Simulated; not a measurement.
## Charge state +1 of O_i (8-fold void) in SiO2 (P3_221)

Wanted: the geometry of O_i (8-fold void) at charge +1 in SiO2 (P3_221), and the states that it brings. We take a cell of 72 host atoms with 1 O put in.

Main program and level: unnamed code; plane-wave PAW DFT, PBEsol; relaxation and single points of a defect supercell at fixed charge in a uniform background.

### Step 1. The structure

The cell holds 73 atoms: 24 Si and 49 O. Its edges and angles: a = 9.896 Å, b = 9.896 Å, c = 10.882 Å, α = 90.0°, β = 90.0°, γ = 120.0°. It derives from SiO2 (space group P3_221). Nearest the centre at fractional (1.000, 0.174, 0.417): O73 at 0.00 Å, O53 at 2.28 Å, O4 at 2.28 Å, O59 at 2.28 Å, O7 at 2.28 Å, O15 at 2.39 Å, O45 at 2.39 Å, Si11 at 2.48 Å. The cell carries charge +1.

As a file:

```xyz
73
Lattice="9.8965 0.0000 0.0000 -4.9482 8.5706 0.0000 0.0000 0.0000 10.8825" Properties=species:S:1:pos:R:3 pbc="T T T"
Si   -1.1635    2.0152    1.8137
Si    1.3106    2.2701    0.0000
Si    2.3270    0.0000    3.6275
O    -1.0939    3.1405    2.9817
O     0.7926    3.6624    4.7954
O     0.3013    1.7677    1.1679
O     1.3802    1.1448    4.2733
O     2.7754    2.5176    0.6458
O     3.2668    0.6229    2.4595
Si   -1.1635    2.0152    7.2550
Si    1.3106    2.2701    5.4412
Si    2.3270    0.0000    9.0687
O    -1.0939    3.1405    8.4229
O     0.7926    3.6624   10.2367
O     0.3013    1.7677    6.6092
O     1.3802    1.1448    9.7145
O     2.7754    2.5176    6.0870
O     3.2668    0.6229    7.9008
Si   -3.6376    6.3005    1.8137
Si   -1.1635    6.5554    0.0000
Si   -0.1471    4.2853    3.6275
O    -3.5680    7.4258    2.9817
O    -1.6815    7.9477    4.7954
O    -2.1728    6.0530    1.1679
O    -1.0939    5.4301    4.2733
O     0.3013    6.8029    0.6458
O     0.7926    4.9082    2.4595
Si   -3.6376    6.3005    7.2550
Si   -1.1635    6.5554    5.4412
Si   -0.1471    4.2853    9.0687
O    -3.5680    7.4258    8.4229
O    -1.6815    7.9477   10.2367
O    -2.1728    6.0530    6.6092
O    -1.0939    5.4301    9.7145
O     0.3013    6.8029    6.0870
O     0.7926    4.9082    7.9008
Si    3.7848    2.0152    1.8137
Si    6.2589    2.2701    0.0000
Si    7.2752    0.0000    3.6275
O     3.8543    3.1405    2.9817
O     5.7409    3.6624    4.7954
O     5.2495    1.7677    1.1679
O     6.3284    1.1448    4.2733
O     7.7236    2.5176    0.6458
O     8.2150    0.6229    2.4595
Si    3.7848    2.0152    7.2550
Si    6.2589    2.2701    5.4412
Si    7.2752    0.0000    9.0687
O     3.8543    3.1405    8.4229
O     5.7409    3.6624   10.2367
O     5.2495    1.7677    6.6092
O     6.3284    1.1448    9.7145
O     7.7236    2.5176    6.0870
O     8.2150    0.6229    7.9008
Si    1.3106    6.3005    1.8137
Si    3.7848    6.5554    0.0000
Si    4.8011    4.2853    3.6275
O     1.3802    7.4258    2.9817
O     3.2668    7.9477    4.7954
O     2.7754    6.0530    1.1679
O     3.8543    5.4301    4.2733
O     5.2495    6.8029    0.6458
O     5.7409    4.9082    2.4595
Si    1.3106    6.3005    7.2550
Si    3.7848    6.5554    5.4412
Si    4.8011    4.2853    9.0687
O     1.3802    7.4258    8.4229
O     3.2668    7.9477   10.2367
O     2.7754    6.0530    6.6092
O     3.8543    5.4301    9.7145
O     5.2495    6.8029    6.0870
O     5.7409    4.9082    7.9008
O     9.0367    1.4892    4.5344
```

Known beforehand: the electronic dielectric constant, (2.49, 2.49, 2.52), and the static one, (4.63, 4.63, 4.85), from a response run on this crystal (DFPT, PBEsol) at that run's own cell.

The cell's shortest repeat is 9.9 Å.

The total moment is held at 1 μB.

### Step 2. Relaxing the atoms, PBEsol

Each atom starts 0.05 Å or so off its site in a random direction: a symmetric start keeps its symmetry, and would miss off-centre moves and Jahn–Teller distortions. Forces are taken at one point at (¼, ¼, ¼). The cell holds 1 electron fewer than the neutral one, with a uniform background that keeps it neutral on the whole. The electron count is odd, so at least one spin is unpaired; this run locks the moment at 1 μB.

File qp1_M1.relax/input.yaml:

```yaml
crystal:
  lattice:
    - [4.94823701, 0.0, 0.0]
    - [-2.4741185, 4.28529895, 0.0]
    - [0.0, 0.0, 5.44124108]
  atoms:
    - { symbol: Si, position: [0.0, 0.47026278, 0.33333333] }
    - { symbol: Si, position: [0.52973722, 0.52973722, 0.0] }
    - { symbol: Si, position: [0.47026278, 0.0, 0.66666667] }
    - { symbol: O, position: [0.14535761, 0.73286517, 0.54798097] }
    - { symbol: O, position: [0.58750755, 0.85464239, 0.8813143] }
    - { symbol: O, position: [0.26713483, 0.41249245, 0.21464764] }
    - { symbol: O, position: [0.41249245, 0.26713483, 0.78535236] }
    - { symbol: O, position: [0.85464239, 0.58750755, 0.1186857] }
    - { symbol: O, position: [0.73286517, 0.14535761, 0.45201903] }
  supercell: [2, 2, 2]
  defects:
    - { interstitial: { symbol: O, position: [1.0, 0.173757, 0.416667] } }
total_charge: 1
basis:
  ecutwfc: 420
  xc_grid: 2
hamiltonian:
  xc: pbesol
  pseudopotentials: { kind: paw, paw: { folder: soft_1 }, xc_functional: pbe }
kpoints:
  mp_grid: { grid: [1, 1, 1], shift: [0.25, 0.25, 0.25] }
magnetization:
  spin_polarized: true
  initial_magnetization: 1
  spin_locking: { lock_magnetization: hard }
scf:
  occupations: { method: fixed }
  max_iter: 80
output:
  forces: true
  charged_corrections: { epsilon: [2.49, 2.49, 2.52], static_epsilon: [4.63, 4.63, 4.85] }
relax:
  f_tol: 0.02
  max_steps: 80
  random_displacement: { amplitude: 0.05, seed: 797 }
checkpoint:
  write: "../qp1_M1.relax.run"
  compress: false
  write_wavefunctions: true
  write_every: 100000
```

Launch:

```console
$ dft run input.yaml --threads 4 --pin off --max-ram 7536MiB --backend cpu --events-out ev --progress --plain --runs-dir out
```

Numbers of over 12 decimals in the logs are rounded to 6 here.

The log of the run:

```text
[... repeated set-up lines and file paths are left out, and long positions are rounded to six places ...]
Engine: dft, aarch64-unknown-linux-gnu
Pseudopotentials: kind: paw
Pseudopotential: Si, paw, valence charge 4, recommended cutoff 420 eV (normal), soft_1/Si.paw
Pseudopotential: O, paw, valence charge 6, recommended cutoff 420 eV (normal), soft_1/O.paw
Functional definition: PBEsol
  exchange = pbesol_x
  correlation = pbesol_c
Crystal: 73 atoms, lattice volume = 923.038 Å³
Basis set: ecut = 420 eV, 18049 PW (Γ), exchange–correlation on 144×144×150 points (8 copies of the dense FFT grid, shifted against one another)
Bands: 268, of which v1, the nominal top of the filled ones, is band 195 counted from 1 (194 counted from 0)
Symmetry: 1 space group operations
k-points: 1
Non-local potential: Si, projectors of the file, l = 0: 2, l = 1: 2, l = 2: 1
Non-local potential: O, projectors of the file, l = 0: 2, l = 1: 2, l = 2: 1
PAW form: soft (Blöchl's): semilocal exchange-correlation on the pseudo side does not see the compensation charge
PAW frozen core: Si, regenerated for the run's functional, and the local potential with it (the file was generated under x = pbe(κ = 0.804, μ = 0.219515), c = pbe(β = 0.066725))
PAW frozen core: O, regenerated for the run's functional, and the local potential with it (the file was generated under x = pbe(κ = 0.804, μ = 0.219515), c = pbe(β = 0.066725))
PAW one-centre angular grid: Si, 110 points (default); XC on 64 Gauss nodes
PAW one-centre angular grid: O, 110 points (default); XC on 64 Gauss nodes
Initial density: superposition of atomic densities (chi_scale 0.1, normalization cell, long waves kept (reshape's long-wave potential 0.17 eV rms))
Starting moments: Σ|m| = 1 μB on 73 of 73 sites
Initial wavefunctions: pseudopotential atomic-orbital guess
Functional: x = pbesol(κ = 0.804, μ = 0.123457), c = pbesol(β = 0.046)
SCF iter   1: F=—  HF=-42514.116314 eV  |F-HF|=—  |Δ(HF+E_count)|=         —  Δρ=7.03e-2 (↑6.56e-2 ↓7.03e-2)  dr2=1.55e2  dr2_m=1.10e0  M=1.000 μB ∫|m|=1.049 μB  β_m=0.30  ethr=3.10e-3  ⟨swp⟩=5.0  Hψ=1746  notcnv=0  defer=138
preconditioner: auto → Resta (q_TF=auto, 2.362 Å⁻¹)  ε∞=2.8  [insulator: Δε(μ)=0.164 eV  Ē_g=17.799 eV  n_scr=212 (ndim 8)  ℏωp=24.1 eV  f_vac=0.006  ε∞_Penn≈2.8]
spin=Collinear: Resta preconditioning applied to the charge; magnetization (m = ρ↑ − ρ↓) channel mixes plain (no charge-response kernel on spin).
SCF iter   2: F=—  HF=-42479.341630 eV  |F-HF|=—  |Δ(HF+E_count)|=    3.48e1  Δρ=3.18e-2 (↑3.18e-2 ↓3.04e-2)  dr2=3.13e1  dr2_m=3.91e-1  M=1.000 μB ∫|m|=1.097 μB  β_m=0.39  ethr=3.10e-3  ⟨swp⟩=3.5  Hψ=956  notcnv=0  defer=143
SCF iter   3: F=—  HF=-42473.884665 eV  |F-HF|=—  |Δ(HF+E_count)|=    5.46e0  Δρ=2.52e-2 (↑2.23e-2 ↓2.52e-2)  dr2=1.29e1  dr2_m=2.15e-1  M=1.000 μB ∫|m|=1.118 μB  β_m=0.38  ethr=3.10e-3  ⟨swp⟩=3.0  Hψ=856  notcnv=0  defer=143
SCF iter   4: F=—  HF=-42473.076131 eV  |F-HF|=—  |Δ(HF+E_count)|=   8.09e-1  Δρ=2.16e-2 (↑2.16e-2 ↓1.68e-2)  dr2=1.79e1  dr2_m=1.13e-1  M=1.000 μB ∫|m|=1.492 μB  β_m=0.48  ethr=3.10e-3  ⟨swp⟩=2.5  Hψ=853  notcnv=0  defer=143
SCF iter   5: F=—  HF=-42474.869326 eV  |F-HF|=—  |Δ(HF+E_count)|=    1.79e0  Δρ=1.86e-2 (↑1.80e-2 ↓1.86e-2)  dr2=1.01e1  dr2_m=6.95e-2  M=1.000 μB ∫|m|=1.203 μB  β_m=0.38  ethr=3.10e-3  ⟨swp⟩=3.0  Hψ=788  notcnv=0  defer=143
SCF iter   6: F=—  HF=-42473.928077 eV  |F-HF|=—  |Δ(HF+E_count)|=   9.41e-1  Δρ=1.38e-2 (↑1.38e-2 ↓1.35e-2)  dr2=6.31e0  dr2_m=4.00e-2  M=1.000 μB ∫|m|=1.231 μB  β_m=0.69  ethr=2.58e-3  ⟨swp⟩=2.0  Hψ=555  notcnv=0  defer=139
SCF iter   7: F=—  HF=-42473.106686 eV  |F-HF|=—  |Δ(HF+E_count)|=   8.21e-1  Δρ=8.39e-3 (↑8.14e-3 ↓8.39e-3)  dr2=2.87e0  dr2_m=2.07e-2  M=1.000 μB ∫|m|=1.404 μB  β_m=0.78  ethr=1.62e-3  ⟨swp⟩=2.0  Hψ=551  notcnv=0  defer=143
SCF iter   8: F=—  HF=-42472.952198 eV  |F-HF|=—  |Δ(HF+E_count)|=   1.54e-1  Δρ=1.35e-2 (↑1.35e-2 ↓1.06e-2)  dr2=2.65e0  dr2_m=2.46e-1  M=1.000 μB ∫|m|=1.625 μB  β_m=0.57  ethr=7.38e-4  ⟨swp⟩=2.0  Hψ=557  notcnv=0  defer=143
SCF iter   9: F=—  HF=-42472.878213 eV  |F-HF|=—  |Δ(HF+E_count)|=   7.40e-2  Δρ=1.13e-2 (↑1.13e-2 ↓5.26e-3)  dr2=9.63e-1  dr2_m=4.38e-1  M=1.000 μB ∫|m|=1.967 μB  β_m=0.62  ethr=6.82e-4  ⟨swp⟩=2.0  Hψ=403  notcnv=0  defer=141
SCF iter  10: F=—  HF=-42472.917769 eV  |F-HF|=—  |Δ(HF+E_count)|=   3.96e-2  Δρ=9.62e-3 (↑9.62e-3 ↓4.73e-3)  dr2=8.57e-1  dr2_m=2.83e-1  M=1.000 μB ∫|m|=2.005 μB  β_m=0.27  ethr=2.48e-4  ⟨swp⟩=2.0  Hψ=549  notcnv=0  defer=143
SCF iter  11: F=—  HF=-42473.005216 eV  |F-HF|=—  |Δ(HF+E_count)|=   8.74e-2  Δρ=1.15e-2 (↑1.15e-2 ↓2.55e-3)  dr2=1.79e0  dr2_m=3.56e-1  M=1.000 μB ∫|m|=2.847 μB  β_m=0.19  ethr=2.20e-4  ⟨swp⟩=2.0  Hψ=775  notcnv=0  defer=143
SCF iter  12: F=—  HF=-42472.973588 eV  |F-HF|=—  |Δ(HF+E_count)|=   3.16e-2  Δρ=7.83e-3 (↑7.83e-3 ↓2.17e-3)  dr2=6.97e-1  dr2_m=1.69e-1  M=1.000 μB ∫|m|=2.627 μB  β_m=0.35  ethr=2.20e-4  ⟨swp⟩=2.5  Hψ=627  notcnv=0  defer=143
SCF iter  13: F=—  HF=-42472.975215 eV  |F-HF|=—  |Δ(HF+E_count)|=   1.63e-3  Δρ=5.34e-3 (↑5.34e-3 ↓2.06e-3)  dr2=4.09e-1  dr2_m=5.75e-2  M=1.000 μB ∫|m|=2.156 μB  β_m=0.32  ethr=1.79e-4  ⟨swp⟩=2.0  Hψ=405  notcnv=0  defer=143
SCF iter  14: F=—  HF=-42472.961920 eV  |F-HF|=—  |Δ(HF+E_count)|=   1.33e-2  Δρ=2.55e-3 (↑2.55e-3 ↓1.41e-3)  dr2=7.59e-2  dr2_m=2.36e-2  M=1.000 μB ∫|m|=2.440 μB  β_m=0.32  ethr=1.05e-4  ⟨swp⟩=2.0  Hψ=723  notcnv=0  defer=143
SCF iter  15: F=—  HF=-42472.964251 eV  |F-HF|=—  |Δ(HF+E_count)|=   2.33e-3  Δρ=6.07e-3 (↑6.07e-3 ↓1.28e-3)  dr2=4.39e-1  dr2_m=9.88e-2  M=1.000 μB ∫|m|=2.706 μB  β_m=0.27  ethr=1.95e-5  ⟨swp⟩=2.5  Hψ=551  notcnv=0  defer=143  recentre
SCF iter  16: F=—  HF=-42472.963010 eV  |F-HF|=—  |Δ(HF+E_count)|=   1.24e-3  Δρ=2.09e-3 (↑2.09e-3 ↓9.56e-4)  dr2=5.40e-2  dr2_m=1.40e-2  M=1.000 μB ∫|m|=2.462 μB  β_m=0.35  ethr=1.95e-5  ⟨swp⟩=2.0  Hψ=550  notcnv=0  defer=143
SCF iter  17: F=—  HF=-42472.965441 eV  |F-HF|=—  |Δ(HF+E_count)|=   2.43e-3  Δρ=1.32e-3 (↑1.32e-3 ↓4.59e-4)  dr2=2.45e-2  dr2_m=4.82e-3  M=1.000 μB ∫|m|=2.439 μB  β_m=0.44  ethr=1.39e-5  ⟨swp⟩=2.0  Hψ=773  notcnv=0  defer=143
SCF iter  18: F=—  HF=-42472.966343 eV  |F-HF|=—  |Δ(HF+E_count)|=   9.02e-4  Δρ=8.67e-4 (↑8.67e-4 ↓4.38e-4)  dr2=8.52e-3  dr2_m=2.79e-3  M=1.000 μB ∫|m|=2.421 μB  β_m=0.72  ethr=6.30e-6  ⟨swp⟩=2.0  Hψ=772  notcnv=0  defer=143
SCF iter  19: F=—  HF=-42472.969960 eV  |F-HF|=—  |Δ(HF+E_count)|=   3.62e-3  Δρ=1.65e-3 (↑1.65e-3 ↓5.32e-4)  dr2=3.95e-2  dr2_m=6.83e-3  M=1.000 μB ∫|m|=2.358 μB  β_m=0.25  ethr=2.19e-6  ⟨swp⟩=2.5  Hψ=794  notcnv=0  defer=143  recentre
[...]
relax step  14: F+E_penalty+E_count = -42477.75334026 eV  Δ(F+E_penalty+E_count) = -2.130e-2 eV  max|allowed force component| = 1.004e-1 eV/Å  Δτ_max = 0.0479 Å  (7 SCF iters, dr2 threshold 5.59e-6 eV, accepted)
relax step  15: F+E_penalty+E_count = -42477.75726927 eV  Δ(F+E_penalty+E_count) = -3.929e-3 eV  max|allowed force component| = 3.330e-2 eV/Å  Δτ_max = 0.0203 Å  (7 SCF iters, dr2 threshold 1.13e-6 eV, accepted)
relax step  16: F+E_penalty+E_count = -42477.75626791 eV  Δ(F+E_penalty+E_count) = +1.001e-3 eV  max|allowed force component| = 9.862e-2 eV/Å  Δτ_max = 0.0401 Å  (9 SCF iters, rejected (line search))
SCF iter   1: F=—  HF=-42477.757341 eV  |F-HF|=—  |Δ(HF+E_count)|=         —  Δρ=1.23e-3 (↑1.02e-3 ↓1.23e-3)  dr2=1.01e-2  dr2_m=4.83e-3  M=1.000 μB ∫|m|=1.075 μB  β_m=0.30  ethr=2.50e-5  ⟨swp⟩=6.0  Hψ=1067  notcnv=0  defer=143
SCF iter   2: F=—  HF=-42477.757807 eV  |F-HF|=—  |Δ(HF+E_count)|=   4.66e-4  Δρ=8.65e-4 (↑7.40e-4 ↓8.65e-4)  dr2=4.91e-3  dr2_m=2.51e-3  M=1.000 μB ∫|m|=1.075 μB  β_m=0.64  ethr=2.60e-6  ⟨swp⟩=2.0  Hψ=896  notcnv=0  defer=143
SCF iter   3: F=—  HF=-42477.759300 eV  |F-HF|=—  |Δ(HF+E_count)|=   1.49e-3  Δρ=2.98e-4 (↑2.07e-4 ↓2.98e-4)  dr2=1.65e-3  dr2_m=7.61e-5  M=1.000 μB ∫|m|=1.075 μB  β_m=0.53  ethr=1.26e-6  ⟨swp⟩=2.0  Hψ=793  notcnv=0  defer=143
SCF iter   4: F=—  HF=-42477.759032 eV  |F-HF|=—  |Δ(HF+E_count)|=   2.68e-4  Δρ=6.11e-5 (↑5.66e-5 ↓6.11e-5)  dr2=4.91e-5  dr2_m=6.38e-6  M=1.000 μB ∫|m|=1.075 μB  β_m=0.74  ethr=4.24e-7  ⟨swp⟩=2.0  Hψ=792  notcnv=0  defer=139
SCF iter   5: F=—  HF=-42477.758017 eV  |F-HF|=—  |Δ(HF+E_count)|=   1.01e-3  Δρ=3.42e-5 (↑3.21e-5 ↓3.42e-5)  dr2=2.79e-5  dr2_m=7.22e-7  M=1.000 μB ∫|m|=1.075 μB  β_m=0.64  ethr=1.26e-8  ⟨swp⟩=2.0  Hψ=789  notcnv=0  defer=136
SCF iter   6: F=—  HF=-42477.758012 eV  |F-HF|=—  |Δ(HF+E_count)|=   5.22e-6  Δρ=6.70e-6 (↑6.41e-6 ↓6.70e-6)  dr2=1.06e-6  dr2_m=1.34e-7  M=1.000 μB ∫|m|=1.075 μB  β_m=0.67  ethr=7.17e-9  ⟨swp⟩=2.0  Hψ=789  notcnv=0  defer=136
SCF iter   7: F=—  HF=-42477.758012 eV  |F-HF|=—  |Δ(HF+E_count)|=   5.02e-7  Δρ=3.40e-6 (↑2.76e-6 ↓3.40e-6)  dr2=2.52e-7  dr2_m=2.09e-8  M=1.000 μB ∫|m|=1.075 μB  β_m=0.80  ethr=2.72e-10  ⟨swp⟩=2.0  Hψ=789  notcnv=0  defer=136
SCF iter   8: F=—  HF=-42477.758013 eV  |F-HF|=—  |Δ(HF+E_count)|=   2.21e-7  Δρ=3.15e-6 (↑2.16e-6 ↓3.15e-6)  dr2=2.12e-7  dr2_m=4.99e-9  M=1.000 μB ∫|m|=1.075 μB  β_m=0.66  ethr=2.57e-11  ⟨swp⟩=4.0  Hψ=1615  notcnv=0
SCF iter   9: F=-42477.758013 eV  HF=-42477.758013 eV  |F-HF|=5.73e-9  |Δ(HF+E_count)|=   1.46e-8  Δρ=4.44e-7 (↑4.36e-7 ↓4.44e-7)  dr2=4.59e-9  dr2_m=4.81e-10  M=1.000 μB ∫|m|=1.075 μB  ethr=2.57e-11  ⟨swp⟩=2.0  Hψ=1645  notcnv=0
SCF 17 converged in 9 iterations: F = -42477.758013 eV  dr2 = 4.59e-9
relax step  17: F+E_penalty+E_count = -42477.75801258 eV  Δ(F+E_penalty+E_count) = -7.433e-4 eV  max|allowed force component| = 1.444e-2 eV/Å  Δτ_max = 0.0150 Å  (9 SCF iters, accepted)
NSCF: frozen V_eff on 1 k-points
the band table was solved once a step of the walk had ended and its energy, with any forces and stress, was formed, with the checks that follow a solve (2946 applications of the Hamiltonian). They found nothing against the state; [...]
SCF converged after 9 iterations
Stability checked in part: among states of this total moment the steps that led to this state did not find it unstable. No probe was made; neither looks for a lower state of another moment (fixed_total_moment; see scf.lower_state_search)
Magnetization: 1.0000 μB (195.0000 up, 194.0000 down)
Absolute magnetization: 1.0751 μB (∫|ρ↑−ρ↓|, with the PAW one-centre terms)
Spin contamination: 0.0020 ħ² per cell (⟨S²⟩ above its minimum at these occupations)
Per-site moments (μB) at R_I (Å): [(-0.000170844, 0.667075), (-9.624086224390381e-6, 0.667332), (-8.60638397231897e-6, 0.667770), [... 70 left out ...]
Free energy (F): -42477.758013 eV
Harris-Foulkes:  -42477.758013 eV  (|F-HF|=5.73e-9)
Internal energy: -42477.758013 eV  (E = F + TS)
E sigma→0 (E₀):  -42477.758013 eV
Fermi energy:    2.401800 (↑ 2.394196, ↓ 2.401800) eV
--- Per-component energies (eV) ---
  E_band       = -1744.690798
  E_kinetic    = 9439.101735
  E_local      = -23843.685610  (includes V_loc(G=0)·N_el)
  E_nonlocal   = 3109.907370
  E_hartree    = 8691.086376
  E_xc         = -4818.526060
  E_vxc        = -5608.506889  (∫ρ·V_xc dr)
  E_paw        = -19687.506701  (= ΣΔE_a)
  E_vpaw       = -2223.720792  (= ΣTr[D̂ρ^β])
  E_aug_tail   = 0.040669  (compensation charges beyond the density's cutoff)
  E_ewald      = -15370.662357
  E_core_change = 2.486565  (= ΣΔE_core)
  E_smearing   = -0.000000  (= −TS)
  E_closure    = -0.000000  (closes the sum)
  E_deformation_potential = 11.774479  (in the stress; not in F)
  Σ components = -42477.758013   (vs F -42477.758013, Δ=0.00e0)
--- Forces (eV/Å), atoms counted from 1 ---
  atom   1  Si    -0.00365900    -0.00405573    -0.00509018
  atom   2  Si    -0.00076170    -0.00821582    -0.00136537
  [... 1 atom left out ...]
  atom   4  O      0.00543563     0.00168479     0.00251383
  atom   5  O     -0.00296530     0.00410698    -0.00091820
  [... 1 atom left out ...]
  atom   7  O      0.00235263    -0.00411345    -0.00263110
  [... 3 atoms left out ...]
  atom  11  Si     0.00251895    -0.00510519    -0.00663762
  [... 3 atoms left out ...]
  atom  15  O      0.00204028    -0.00242725    -0.00087587
  [... 23 atoms left out ...]
  atom  39  Si    -0.00379239    -0.00118723     0.00286619
  [... 5 atoms left out ...]
  atom  45  O      0.00023504     0.00295353    -0.00547272
  [... 7 atoms left out ...]
  atom  53  O     -0.00551653     0.00001300     0.00288613
  [... 5 atoms left out ...]
  atom  59  O      0.00339283    -0.00053593     0.00082891
  [... 13 atoms left out ...]
  atom  73  O      0.01444042     0.00314915     0.00185085
  max |Σ_I F_I| component: 1.14e-5 eV/Å
--- Charged-cell corrections in eV (Makov–Payne, q = +1.000 e, ε = [4.630, 4.630, 4.850]) ---
  F (periodic)     = -42477.758013  (uncorrected; the corrections below are reported, never added to it)
  E_corr1          = +0.446651  (monopole, q²α_M/2ε̄L, of the cell on which ε is isotropic)
  F Makov-Payne    = -42477.311361  (F + E_corr1; no measured alignment; for a localised charge, not one spread in a band: unchecked)
  no potential alignment in this run, which stands beside a crystal: run the host's input off dft write-host-input, and read the two finished runs by dft place-levels (neither reads a slab, a wire or a sheet, whose cell leaves a vacuum)
--- Band table (eV) ---
  k-point 0 ↑: bands = ["-21.3331", "-16.7979", "-16.6820", "-16.5643", [... 260 left out ...] "13.9943", "14.0775", "14.1233", "14.1491"]
  k-point 0 ↓: bands = ["-20.8750", "-16.7921", "-16.6726", "-16.5597", [... 260 left out ...] "13.9999", "14.0866", "14.1293", "14.1555"]
--- Relaxed structure (17 steps of the walk, 15 accepted, 0 SCFs on fresh bases) ---
  F+E_penalty+E_count = -42477.75801258 eV   max|allowed force component| = 1.444e-2 eV/Å
  atoms:
    - { symbol: Si, position: [-0.002778, 0.236649, 0.163841] }
    - { symbol: Si, position: [0.259020, 0.261956, -0.000490] }
    [... 1 atom left out ...]
    - { symbol: O, position: [0.080055, 0.373526, 0.267482] }
    - { symbol: O, position: [0.298755, 0.426464, 0.439751] }
    [... 1 atom left out ...]
    - { symbol: O, position: [0.204449, 0.129769, 0.396316] }
    [... 3 atoms left out ...]
    - { symbol: Si, position: [0.271465, 0.265105, 0.499495] }
    [... 3 atoms left out ...]
    - { symbol: O, position: [0.149916, 0.212288, 0.616864] }
    [... 23 atoms left out ...]
    - { symbol: Si, position: [0.727310, -0.004686, 0.332803] }
    [... 5 atoms left out ...]
    - { symbol: O, position: [0.859688, 0.081019, 0.228204] }
    [... 7 atoms left out ...]
    - { symbol: O, position: [0.920334, 0.264009, 0.548231] }
    [... 5 atoms left out ...]
    - { symbol: O, position: [0.788557, 0.922820, 0.438479] }
    [... 13 atoms left out ...]
    - { symbol: O, position: [-0.027283, 0.226704, 0.444211] }
```

Elapsed: 8.5 min, on 4 threads of Arm Neoverse V2, shared host; peak memory 2.7 GiB; 33 min of CPU time.

Relaxation path:

```csv
step,energy less that of the first step (eV),largest force component (eV/Å)
1,0.0000,3.5193
2,-1.8040,2.2879
3,-3.1919,0.4090
4,-3.2725,0.2457
5,-3.2780,0.2348
6,-3.3200,0.3939
7,-3.5188,1.2111
8,-4.0496,1.3419
9,-4.4305,0.8445
10,-4.6164,1.6522
11,-4.5029,1.4403
12,-4.7546,0.3280
13,-4.7570,0.2992
14,-4.7783,0.1004
15,-4.7822,0.0333
16,-4.7812,0.0986
17,-4.7830,0.0144
```

Relaxation steps 11, 16 were tried and not accepted.

The atoms that moved most (Å, from the sites as typed, ahead of the random displacement, the mean shift of all atoms taken out):

```csv
atom,dx,dy,dz,length
O73,-0.532,0.453,0.297,0.759
O53,0.078,-0.256,-0.123,0.294
O43,-0.204,-0.195,0.062,0.288
Si10,0.175,-0.064,0.153,0.241
Si47,-0.181,-0.117,-0.063,0.224
O15,0.132,0.051,0.102,0.174
O51,0.060,0.071,0.129,0.159
O45,-0.108,0.071,0.022,0.131
```

The largest force component ends at 0.0144 eV/Å, within the tolerance of 0.02 eV/Å. The energy fell by 4.78 eV, counted from the randomly displaced start.

Neighbours of O73 at the end:

```csv
atom,distance (Å)
O53,1.370
O4,2.323
Si47,2.496
Si10,2.607
O15,2.622
O59,2.625
O43,2.626
Si39,2.655
O45,2.691
```

Among the atoms that came to bonding distance: O53–O73 1.37 Å (from 2.28).

(Part 1 of 2 ends here.)

[Logs are printed without paths, hosts, clocks, repeated set-up lines and the standing remarks that a program may print on its own settings, such as how far it seeks lower states.]

[Hosts, paths, dates, database ids (printed as entryN), source tags and the programs' standing remarks are cut or masked in the printed files.]

[A defect's name tells the site on which it was built; relaxed atoms can leave that site.]

[For some hosts the program warned that the k-mesh of the response run may be too coarse for force constants and the static dielectric constant; such warnings are not shown here.]
